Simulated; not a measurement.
# AlAs (F-43m): modes against biaxial strain in the (111) plane, part 2 of 2

Aim: how do the optical modes of AlAs (F-43m) shift and split under this strain?

DFT PBE, scalar-relativistic, plane waves, PAW; PAW set soft_1.

So far, mean static dielectric tensor (ions relaxed, fixed cell): step 4 (modes at rest) 11.6; step 6 (strain 4 %) 12.6.

**8. Modes of this member: biaxial strain of -4 % in the (111) plane**

The zone-centre modes follow for biaxial strain of -4 % in the (111) plane, with the response to a field.

input.yaml reads:

```yaml
crystal:
  lattice:
    - [0.1162687839, 2.8657272935, 2.8657272935]
    - [2.8657272935, 0.1162687839, 2.8657272935]
    - [2.8657272935, 2.8657272935, 0.1162687839]
  atoms:
    - { symbol: Al, position: [-0.0030882801, -0.0030882801, -0.0030882801] }
    - { symbol: As, position: [0.7530882801, 0.7530882801, 0.7530882801] }
kpoints:
  mp_grid: { grid: [12, 12, 12] }
hamiltonian:
  xc: pbe
  pseudopotentials: { kind: paw, paw: { folder: soft_1 } }
scf:
  occupations: { method: fixed }
output:
  eigenvalues: true
phonons:
  method: dfpt
  dielectric: true
  rigid_motions: translations
```

On the command line:

```
dft run input.yaml --threads 4 --pin off --max-ram 10240MiB --backend cpu --events-out ev --progress --plain --runs-dir out
```

The job ended after 34 s (4 threads of Intel Xeon Platinum 8375C at 2.90GHz (Ice Lake), shared host; peak memory 1.2 GiB).

Numbers from this step:

```yaml
sum_rule_residual_before_enforcement: 9.01e-5 eV/Å²
miss_of_the_charge_sum_rule: 0.002659 e
estimated_error_of_the_dielectric_tensor: 0.03256
estimated_error_of_the_born_charges: 0.01757 e
highest_optical_mode_at_the_zone_centre_no_lo_to_term: 371.0 cm⁻¹
lowest_optical_zone_centre_mode: 363.0 cm⁻¹
mean_high_frequency_dielectric_constant: 9.298
largest_born_charge_third_of_the_trace: 2.128 e
mean_static_dielectric_constant: 11.18
top_of_the_zone_centre_spectrum_with_the_field: 403.8 cm⁻¹
```

Without the LO-TO term. Patterns of degenerate modes are one choice out of their space. The modes at Γ (shares of kinetic energy by element, %):

```
mode  frequency (cm⁻¹)  symmetry  Al %  As %
   1               0.0  acoustic    26    74
   2               0.0  acoustic    26    74
   3               0.0  acoustic    26    74
   4             363.0        A1    74    26
   5             371.0         E    74    26
   6             371.0         E    74    26
```

Transverse modes. Lines of the infrared spectrum (strongest = 100):

```csv
position (cm⁻¹),label,relative intensity
363,A1,61
371,E,100
```

Without the LO-TO term the lowest optical mode is real, 363 cm⁻¹, and the highest lies at 371.0 cm⁻¹.

For the mean static dielectric tensor (ions relaxed, fixed cell), step 4 gave 11.6; this run, with strain -4 %, gives 11.2 (-3 %).

**9. All members side by side**

The members are set side by side, also those not shown above.

Stress is positive in compression; energies are extrapolated to zero smearing, and E0 is that at rest; the axis is the normal of the plane; the edges not held and the atoms are relaxed in each cell. State of the crystal along the series:

```
strain (%)  in-plane stress (GPa)  free strain along [111] (%)  E - E0 (meV/atom)  gap on mesh (eV)  ε∞ along the axis  ε∞ across the axis, mean  ε0 along the axis  ε0 across the axis, mean  largest Born charge in size, a third of the trace (e)
        -4                  6.923                         2.09               38.5             1.093              9.655                     9.119              11.86                     10.84                                                  2.128
        -3                   5.04                        1.545              21.29             1.225              9.576                     9.173              11.75                     10.96                                                  2.134
        -2                  3.259                        1.014              9.304             1.339               9.52                     9.255              11.66                     11.12                                                  2.142
        -1                   1.58                       0.4998              2.289             1.432              9.488                     9.364              11.59                     11.33                                                  2.151
         0               0.006169                            0                  0             1.505              9.494                     9.494              11.56                     11.56                                                  2.162
         1                 -1.467                      -0.4739              2.177             1.451              9.497                     9.666              11.52                     11.86                                                  2.174
         2                 -2.833                       -0.936              8.558             1.388              9.539                     9.862              11.51                      12.2                                                  2.188
         3                 -4.095                       -1.375              18.88             1.199              9.637                     10.08              11.57                     12.57                                                  2.203
         4                 -5.253                       -1.794              32.87              1.02              9.756                     10.35              11.63                     13.02                                                  2.219
```

Without the LO-TO term; optical modes are counted from below at rest and tracked from member to member by their patterns, and modes that stay within 0.3 cm⁻¹ of each other stand once; labels, where given, are those at rest; the edges not held and the atoms are relaxed in each cell. Optical modes along the series:

```csv
strain (%),"optical mode 1 T2, doublet (cm⁻¹)","optical mode 2 T2, singlet (cm⁻¹)"
-4,371,363
-3,365.4,357.8
-2,359.2,353.1
-1,352.5,349
0,345.4,345.4
1,337.8,342.3
2,330,339.7
3,321.8,337.4
4,313.4,335.5
```

Value and slope at zero strain of a cubic (a lower polynomial where under five rows exist) through the rows within 2 % of rest. Slopes at rest:

| mode | frequency (cm⁻¹) | shift per percent of strain (cm⁻¹) | shift per GPa of compressive stress (cm⁻¹) |
| --- | --- | --- | --- |
| optical mode 1 T2, doublet | 345.4 | -7.34 | 4.82 |
| optical mode 2 T2, singlet | 345.4 | -3.35 | 2.2 |

**10. Summary of results**

```yaml
members: 9
highest_optical_mode_at_the_zone_centre_no_lo_to_term_at_rest: 345.4 cm⁻¹
biaxial_modulus_in_the_111_plane: 152 GPa
optical_mode_1_t2_doublet_shift_per_percent: -7.34 cm⁻¹
optical_mode_2_t2_singlet_shift_per_percent: -3.35 cm⁻¹
```

The stress changes by 1.52 GPa for each percent, a biaxial modulus of 152 GPa in the (111) plane. For each percent the free edge responds with -0.49 %. The strain lowers the symmetry: the level at 345.4 cm⁻¹ splits, into 371.0 and 363.0 cm⁻¹ at -4 %. The fastest shift in the table of slopes is -7.3 cm⁻¹ for each percent (optical mode 1 T2, doublet), or 4.8 cm⁻¹ for each GPa of compressive stress. For small strain, the measured shift of a line that Raman or infrared light can see, divided by its slope, estimates the stress, if the state of stress is of this kind. For infrared-active modes these slopes hold for the transverse lines; longitudinal ones carry the field and shift otherwise. With the field response the log warns that the k mesh is coarse for the force constants too, so the frequencies are to be taken as unconverged. These are harmonic frequencies at zero temperature: anharmonic shifts, linewidths and thermal expansion are left out. Only the zone centre was solved, so an instability at another wavevector cannot show here.

[Logs are printed without paths, hosts, clocks, repeated set-up lines and the standing remarks that a program may print on its own settings, such as how far it seeks lower states.]

[Hosts, paths, dates, database ids (printed as entryN), source tags and the programs' standing remarks are cut or masked in the printed files.]
